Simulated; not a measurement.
# Formation energy and levels of the vacancy V_F in LiF (Fm-3m)

Wanted: the transition levels of a vacancy in LiF (Fm-3m), from a cell of 54 host atoms with 1 F taken out.

Method: place-levels on PBEsol runs: charge-transition levels and formation energies with image-charge correction and potential alignment at the atomic sites; PAW set soft_1.

**1. Set-up**

The cell holds 53 atoms: 27 Li and 26 F. Its edges and angles: a = 8.754 Å, b = 8.754 Å, c = 8.754 Å, α = 60.0°, β = 60.0°, γ = 60.0°. It derives from LiF (space group Fm-3m). Nearest the centre at fractional (0.500, 0.500, 0.500): Li28 at 2.06 Å, Li32 at 2.06 Å, Li44 at 2.06 Å, Li34 at 2.06 Å, Li50 at 2.06 Å, Li46 at 2.06 Å, F12 at 2.92 Å, F16 at 2.92 Å.

As a file:

```xyz
53
Lattice="0.0000 6.1902 6.1902 6.1902 0.0000 6.1902 6.1902 6.1902 0.0000" Properties=species:S:1:pos:R:3 pbc="T T T"
Li    0.0000    0.0000    0.0000
F     2.0634    2.0634    2.0634
Li    2.0634    2.0634    0.0000
F     4.1268    4.1268    2.0634
Li    4.1268    4.1268    0.0000
F     6.1902    6.1902    2.0634
Li    2.0634    0.0000    2.0634
F     4.1268    2.0634    4.1268
Li    4.1268    2.0634    2.0634
F     6.1902    4.1268    4.1268
Li    6.1902    4.1268    2.0634
F     8.2536    6.1902    4.1268
Li    4.1268    0.0000    4.1268
F     6.1902    2.0634    6.1902
Li    6.1902    2.0634    4.1268
F     8.2536    4.1268    6.1902
Li    8.2536    4.1268    4.1268
F    10.3170    6.1902    6.1902
Li    0.0000    2.0634    2.0634
F     2.0634    4.1268    4.1268
Li    2.0634    4.1268    2.0634
F     4.1268    6.1902    4.1268
Li    4.1268    6.1902    2.0634
F     6.1902    8.2536    4.1268
Li    2.0634    2.0634    4.1268
F     4.1268    4.1268    6.1902
Li    4.1268    4.1268    4.1268
Li    6.1902    6.1902    4.1268
F     8.2536    8.2536    6.1902
Li    4.1268    2.0634    6.1902
F     6.1902    4.1268    8.2536
Li    6.1902    4.1268    6.1902
F     8.2536    6.1902    8.2536
Li    8.2536    6.1902    6.1902
F    10.3170    8.2536    8.2536
Li    0.0000    4.1268    4.1268
F     2.0634    6.1902    6.1902
Li    2.0634    6.1902    4.1268
F     4.1268    8.2536    6.1902
Li    4.1268    8.2536    4.1268
F     6.1902   10.3170    6.1902
Li    2.0634    4.1268    6.1902
F     4.1268    6.1902    8.2536
Li    4.1268    6.1902    6.1902
F     6.1902    8.2536    8.2536
Li    6.1902    8.2536    6.1902
F     8.2536   10.3170    8.2536
Li    4.1268    4.1268    8.2536
F     6.1902    6.1902   10.3170
Li    6.1902    6.1902    8.2536
F     8.2536    8.2536   10.3170
Li    8.2536    8.2536    8.2536
F    10.3170   10.3170   10.3170
```

The host's dielectric constants go in as inputs: 2.09 for the electrons alone, 9.46 with the ions, from a response run on this crystal (DFPT, PBEsol) at that run's own cell.

The relaxed host is scaled by +3.0 % along all axes; the dielectric constants are those of the unstrained host.

The cell's shortest repeat is 8.8 Å.

**2. The runs of each charge state**

A transition level is the Fermi level at which two charge states cost the same, so each charge needs its own total energy, at its own relaxed structure.

Random displacements of about 0.05 Å break the site symmetry at the start, so that the relaxation can reach a distorted minimum if there is one. Forces are taken at one point at (¼, ¼, ¼). The cell holds 1 electron more than the neutral one, with a uniform background that keeps it neutral on the whole.

The sampling was tested on the host first: at the k-points planned (1x1x1 shifted 0.25 0.25 0.25) its energy lies 0.005 eV an atom from the dense-mesh value, under the bound of 0.02 eV set for this test; that bounds the host's error, not the defect's.

One state's input; the others differ in charge, spin, start and seed, and in occupations where the table says so.

The input, qm1.relax/input.yaml:

```yaml
crystal:
  lattice:
    - [0.0, 2.06339267, 2.06339267]
    - [2.06339267, 0.0, 2.06339267]
    - [2.06339267, 2.06339267, 0.0]
  atoms:
    - { symbol: Li, position: [0.0, 0.0, 0.0] }
    - { symbol: F, position: [0.5, 0.5, 0.5] }
  supercell: [3, 3, 3]
  defects: [{ vacancy: 27 }]
total_charge: -1
basis:
  ecutwfc: 420
  xc_grid: 2
hamiltonian:
  xc: pbesol
  pseudopotentials: { kind: paw, paw: { folder: soft_1 }, xc_functional: pbe }
kpoints:
  mp_grid: { grid: [1, 1, 1], shift: [0.25, 0.25, 0.25] }
scf:
  occupations: { method: fixed }
  max_iter: 60
output:
  forces: true
  charged_corrections: { epsilon: 2.09, static_epsilon: 9.46 }
relax:
  f_tol: 0.02
  max_steps: 80
  random_displacement: { amplitude: 0.05, seed: 9172 }
checkpoint:
  write: "../qm1.relax.run"
  compress: false
  write_wavefunctions: true
  write_every: 100000
```

The run is started by

```bash
$ dft run input.yaml --threads 4 --pin off --max-ram 7536MiB --backend cpu --events-out ev --progress --plain --runs-dir out
```

The relaxed structure is kept and the sampling changed to a 2×2×2 shifted mesh.

The run of this state that the levels use, under PBEsol:

The input, qm1.point/input.yaml:

```yaml
crystal:
  checkpoint: "../qm1.relax.run"
  host: checkpoint
total_charge: -1
basis:
  ecutwfc: 420
  xc_grid: 2
hamiltonian:
  xc: pbesol
  pseudopotentials: { kind: paw, paw: { folder: soft_1 }, xc_functional: pbe }
kpoints:
  mp_grid: { grid: [2, 2, 2], shift: [0.5, 0.5, 0.5] }
scf:
  occupations: { method: fermi_dirac, width: 0.01 }
  max_iter: 60
output:
  forces: true
  eigenvalues: true
  charged_corrections:
    epsilon: 2.09
    static_epsilon: 9.46
    defect_position: [0.5, 0.5, 0.5]
  eigenstates: { localisation: true }
  populations: true
  band_densities: [{ bands: [v1, v1] }, { bands: [c1, c1] }]
  write_density: true
  write_potential: true
  volumetric_format: npy
  elf: true
checkpoint:
  read: "../qm1.relax.run"
  write: "../qm1.point.run"
  compress: false
  write_wavefunctions: false
  write_every: 100000
```

The run is started by

```bash
$ dft run input.yaml --threads 4 --pin off --max-ram 7536MiB --backend cpu --events-out ev --progress --plain --runs-dir out
```

Relaxations under PBEsol at one point at (¼, ¼, ¼); times on 4 threads of Intel Xeon Platinum 8488C (Sapphire Rapids), shared host:

```tsv
charge	moment (μB)	occupations	outcome	steps	largest displacement against the far atoms (Å)	time
−1	0	fixed	converged	5	0.08	11 s
0	1	fixed	converged	4	0.08	16 s
+1	0	fixed	converged	4	0.23	9.8 s
```

Single points under PBEsol at a 2×2×2 shifted mesh; times on 4 threads of Intel Xeon Platinum 8488C (Sapphire Rapids), shared host:

```tsv
charge	moment (μB)	occupations	outcome	time
−1	0	fermi-dirac	converged	15 s
0	1	fermi-dirac	converged	34 s
+1	0	fermi-dirac	converged	14 s
```

Distances (Å) from the ideal centre to the nearest atoms after relaxation with PBEsol:

```tsv
charge	moment (μB)	1.	2.	3.	4.	5.	6.
−1	0	Li 2.00	Li 2.01	Li 2.01	Li 2.01	Li 2.01	Li 2.02
0	1	Li 2.14	Li 2.14	Li 2.14	Li 2.14	Li 2.14	Li 2.14
+1	0	Li 2.29	Li 2.29	Li 2.29	Li 2.29	Li 2.29	Li 2.30
```

**3. Levels against the band edges, PBEsol**

A charged cell interacts with its images and the background, and its potential has another zero than the host's. place-levels removes the first by a point-charge model, screened by the static dielectric constant since the ions have relaxed around the charge, and the second by comparing potentials at atoms far from the defect.

The host is a run of the defect-free crystal in the same cutoffs, grids and k-points, so that basis and sampling errors cancel in part in the differences. The host is run in a cell of 2 atoms on a matching mesh. Its band edges are searched through the zone by a band path, so the gap is smaller than, or equal to, that on the mesh. Chemical potentials are energies per atom of F (F2 molecule), run with the same functional and cutoff.

The input, levels.point.yaml:

```yaml
host:
  run: host.point.run
states: [qm1.point.run, q0_M1.point.run, qp1.point.run]
geometry_from:
  qm1.point.run: qm1.relax.run
  q0_M1.point.run: q0_M1.relax.run
  qp1.point.run: qp1.relax.run
chemical_potentials:
  F:
    energy: -797.650638
    dataset: "<sha256 of the dataset>"
epsilon: 2.09
static_epsilon: 9.46
vertical:
  - { from: qm1.point.run, to: qm1.point_neutral.run }
  - { from: qp1.point.run, to: qp1.point_neutral.run }
```

The run is started by

```bash
$ dft place-levels levels.point.yaml -- --threads 4 --pin off --max-ram 7536MiB
```

It took 0.26 s on 4 threads of Intel Xeon Platinum 8488C (Sapphire Rapids), shared host.

Then come: effect of the sampling.

What does the calculation give for the gap of the host and level (plus 1/0)?

Of the charges placed (−1, 0 and +1), the lowest changes at 5.96 eV (+1/0) and 7.20 eV (0/−1) above the valence top, in a gap of 8.31 eV. Charges above +1 and below −1 were not placed, so these runs say nothing of levels that involve them. States placed: +1 at 0 μB; 0 at 1 μB; −1 at 0 μB. Other spin states or structures, where not listed, weren't placed.

* gap of the host: 8.31 eV (PBEsol)
* level (plus 1/0): 5.96 eV above the valence top
* level (0/minus 1): 7.20 eV above the valence top
* lowest of the charges placed, just above the valence top (0.02 eV): +1
* lowest of the charges placed, just below the conduction bottom (0.02 eV): −1
* lowest formation energy at mid-gap of the charges run, elemental references: 5.05 eV

Going from one point at (¼, ¼, ¼) to a 2×2×2 shifted mesh moves the levels that carry no band-filling term by up to 0.12 eV and formation energies against the elements by up to 0.21 eV. The program doubts the alignment of potentials for at least one state, a sign that the cell is small. What this leaves open: the images are only 8.8 Å apart; PBEsol makes the gap too small and tends to spread out bound carriers; where a gas molecule sets a chemical potential or the host's formation energy, its binding is uncorrected.

[Logs are printed without paths, hosts, clocks, repeated set-up lines and the standing remarks that a program may print on its own settings, such as how far it seeks lower states.]

[Hosts, paths, dates, database ids (printed as entryN), source tags and the programs' standing remarks are cut or masked in the printed files.]

[Where a table of states has a column of steps, it counts the stored structures, which are thinned; the runs took as many ionic steps or more.]

[A defect's name tells the site on which it was built; relaxed atoms can leave that site.]

[For some hosts the program warned that the k-mesh of the response run may be too coarse for force constants and the static dielectric constant; such warnings are not shown here.]
